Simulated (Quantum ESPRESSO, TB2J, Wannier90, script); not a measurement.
# TlCrTe2: do exchange couplings predict the energies of magnetic orders?, part 2 of 2

How well do couplings taken about one state of TlCrTe2 predict the energy of another order?

Quantum ESPRESSO, Wannier90 and TB2J; PBE, plane waves, collinear spins.

So far. Step 2 (Self-consistent run): The run ends ferromagnetic, in the typed pattern.

### 7. Couplings by TB2J, mesh 7×7×3

TB2J builds Green's functions from the two spin models and rotates the on-site exchange splitting of each magnetic atom.

On the command line:

```bash
$ OMP_NUM_THREADS=1 wann2J.py --posfile POSCAR --efermi 9.5869 --kmesh 7 7 3 --elements Cr --prefix_up w_up --prefix_down w_dn --emin -13.4 --nz 60 --rcut 8 --np 1 --output_path TB2J_results > tb2j.out
```

Numbers of over 12 decimals in the logs are rounded to 6 here.

Output:

```text
TB2J version 0.9.22
Copyright (C) 2018-2026  TB2J group.
This software is distributed with the 2-Clause BSD License, without any warranty. For more details, see the LICENSE file delivered with this software.
Reading atomic structure from file ./POSCAR.
Reading Wannier90 hamiltonian: spin up.
Reading Wannier90 hamiltonian: spin down.
Starting to calculate exchange.
Using CPU for calculation.
starting to prepare eigenvalues and eigenvectors for 147 k-points...
Finished preparing eigenvalues and eigenvectors.
starting to prepare eigenvalues and eigenvectors for 147 k-points...
Finished preparing eigenvalues and eigenvectors.
A gap is found at -12.755249, set emin to it.
Green's function Calculation started.
All calculation finished. The results are in TB2J_results directory.
```

Hardware: 1 MPI rank of Arm Neoverse V2, shared host.

The first shells (meV; mean, least and largest); the sums below use all pairs:

```
 pair  distance (Å)  pairs    mean    least  largest
Cr-Cr         4.110      6    6.77     6.73     6.84
Cr-Cr         7.118      6  -0.071  -0.0827  -0.0476
```

A run on the coarser mesh 5×5×3 gave 5.98 meV for the first shell, so the couplings aren't converged in the mesh.

### 8. Order with parallel moments +

Each order is converged on its own, with no rigid moments, to test what the couplings predict.

The input, order.in:

```
&control
  calculation = 'scf', prefix = 'w', outdir = './tmp', pseudo_dir = './pseudo'
/
&system
  ibrav = 0, nat = 4, ntyp = 3
  ecutwfc = 96
  occupations = 'smearing', smearing = 'fd', degauss = 0.003675
  nspin = 2
  starting_magnetization(1) = 0.321
/
&electrons
  conv_thr = 1e-07, mixing_beta = 0.25, mixing_mode = 'local-TF', electron_maxstep = 100
/
CELL_PARAMETERS angstrom
 4.10983299 0.00000000 0.00000000
 -2.05491650 3.55921978 0.00000000
 0.00000000 0.00000000 7.94888338
ATOMIC_SPECIES
 Cr 1.0 Cr.upf
 Tl 1.0 Tl.upf
 Te 1.0 Te.upf
ATOMIC_POSITIONS crystal
 Cr 0.00000000 0.00000000 0.50000000
 Tl 0.00000000 0.00000000 0.00000000
 Te 0.66666667 0.33333333 0.68330262
 Te 0.33333333 0.66666667 0.31669738
K_POINTS automatic
 9 9 4 0 0 0
```

On the command line:

```bash
$ OMP_NUM_THREADS=1 mpirun -n 4 pw.x -nk 4 -in order.in > order.out
```

Output:

```text
[excerpt: banner, timings and solver notes left out]
[banner, memory and clock lines left out]
     bravais-lattice index     =            0
     lattice parameter (alat)  =       7.7665  a.u.
     unit-cell volume          =     784.6603 (a.u.)^3
     number of atoms/cell      =            4
     number of atomic types    =            3
     number of electrons       =        59.00
[...]
xc contribution           =    -163.43245145 Ry
     ewald contribution        =    -401.70849592 Ry
     total magnetization       =     3.05 Bohr mag/cell
     absolute magnetization    =     3.93 Bohr mag/cell
     convergence has been achieved in  12 iterations
     XML data file, charge density, pseudopotentials, collected wavefunctions
                                        0.00s GPU  (    1092 calls)
                                        0.00s GPU  (    1092 calls)
[key lines of the parts left out:]
!    total energy              =    -719.14021856 Ry
the Fermi energy is     9.7360 ev
```

Wall time 2.6 min (4 MPI ranks); 10 min of CPU time.

The typed signs were kept, and the largest moment is 3.17 μB.

### 9. Order antiferro q=(0,1/2,0) +−

The next order is run with the same settings on a mesh of roughly like spacing.

The input, order.in:

```
&control
  calculation = 'scf', prefix = 'w', outdir = './tmp', pseudo_dir = './pseudo'
/
&system
  ibrav = 0, nat = 8, ntyp = 4
  ecutwfc = 96
  occupations = 'smearing', smearing = 'fd', degauss = 0.003675
  nspin = 2
  starting_magnetization(1) = 0.321
  starting_magnetization(2) = -0.321
/
&electrons
  conv_thr = 1e-07, mixing_beta = 0.25, mixing_mode = 'local-TF', electron_maxstep = 100
/
CELL_PARAMETERS angstrom
 4.10983299 0.00000000 0.00000000
 -4.10983299 7.11843955 0.00000000
 0.00000000 0.00000000 7.94888338
ATOMIC_SPECIES
 Cr1 1.0 Cr.upf
 Cr2 1.0 Cr.upf
 Tl 1.0 Tl.upf
 Te 1.0 Te.upf
ATOMIC_POSITIONS crystal
 Cr1 0.00000000 0.00000000 0.50000000
 Cr2 0.00000000 0.50000000 0.50000000
 Tl 0.00000000 0.00000000 0.00000000
 Tl 0.00000000 0.50000000 0.00000000
 Te 0.66666667 0.16666666 0.68330262
 Te 0.66666667 0.66666667 0.68330262
 Te 0.33333333 0.33333334 0.31669738
 Te 0.33333333 0.83333333 0.31669738
K_POINTS automatic
 10 5 4 0 0 0
```

Output:

```text
[excerpt: banner, timings and solver notes left out]
[banner, memory and clock lines left out]
     bravais-lattice index     =            0
     lattice parameter (alat)  =       7.7665  a.u.
     unit-cell volume          =    1569.3207 (a.u.)^3
     number of atoms/cell      =            8
     number of atomic types    =            4
     number of electrons       =       118.00
[...]
xc contribution           =    -326.84681486 Ry
     ewald contribution        =    -803.41699215 Ry
     total magnetization       =    -0.00 Bohr mag/cell
     absolute magnetization    =     7.38 Bohr mag/cell
     convergence has been achieved in  12 iterations
     XML data file, charge density, pseudopotentials, collected wavefunctions
                                        0.00s GPU  (    1739 calls)
                                        0.00s GPU  (    1739 calls)
[key lines of the parts left out:]
!    total energy              =   -1438.27108618 Ry
the Fermi energy is     9.7652 ev
```

Run time: 19 min. Hardware: 4 MPI ranks.

The typed signs were kept, and the largest moment is 3.08 μB.

### 10. Prediction against energy

With E = −Σ J e·e over ordered pairs, the couplings give each order's energy by summing J times the product of the signs. Wavevectors q are fractions of the reciprocal vectors of the primitive cell. Both columns are counted from the first order, in meV a magnetic atom.

```
                   order  largest moment (μB)  self-consistent  from the couplings
                 ferro +                 3.17              0.0                 0.0
antiferro q=(0,1/2,0) +−                 3.08             63.6                53.8
```

### 11. Outcome

```json
{
  "energy of antiferro q=(0,1/2,0) +− above the first order": "63.6 meV self-consistent, 53.8 meV from the couplings"
}
```

What this shows: For antiferro q=(0,1/2,0) +− the couplings predict 53.8 meV and the self-consistent runs give 63.6 meV, a ratio of 0.85. Of the orders run, ferro + lies lowest. The couplings aren't converged in the mesh, so the ratios are rough. The couplings reach to 7.9 Å, describe small rotations about one state, and rest on the on-site splitting alone; TB2J also has known faults with misplaced Wannier centres. Other orders than these were not tried. The cell comes from a database of computed structures and need not be a phase that has been made.

[Logs and program files are shortened in this print: banners, set-up blocks, solver, clock and traceback lines can be left out without a mark of their own.]

[Logs are printed without paths, hosts, clocks, repeated set-up lines and the standing remarks that a program may print on its own settings, such as how far it seeks lower states.]

[Hosts, paths, dates, database ids (printed as entryN), source tags and the programs' standing remarks are cut or masked in the printed files.]

[Where a cell is said to come from a database of computed structures, the database is the Materials Project.]

[Lattice constants of own cells that a recipe calls measured were typed without a cited source.]

[This study's Quantum ESPRESSO runs used version 7.5.]
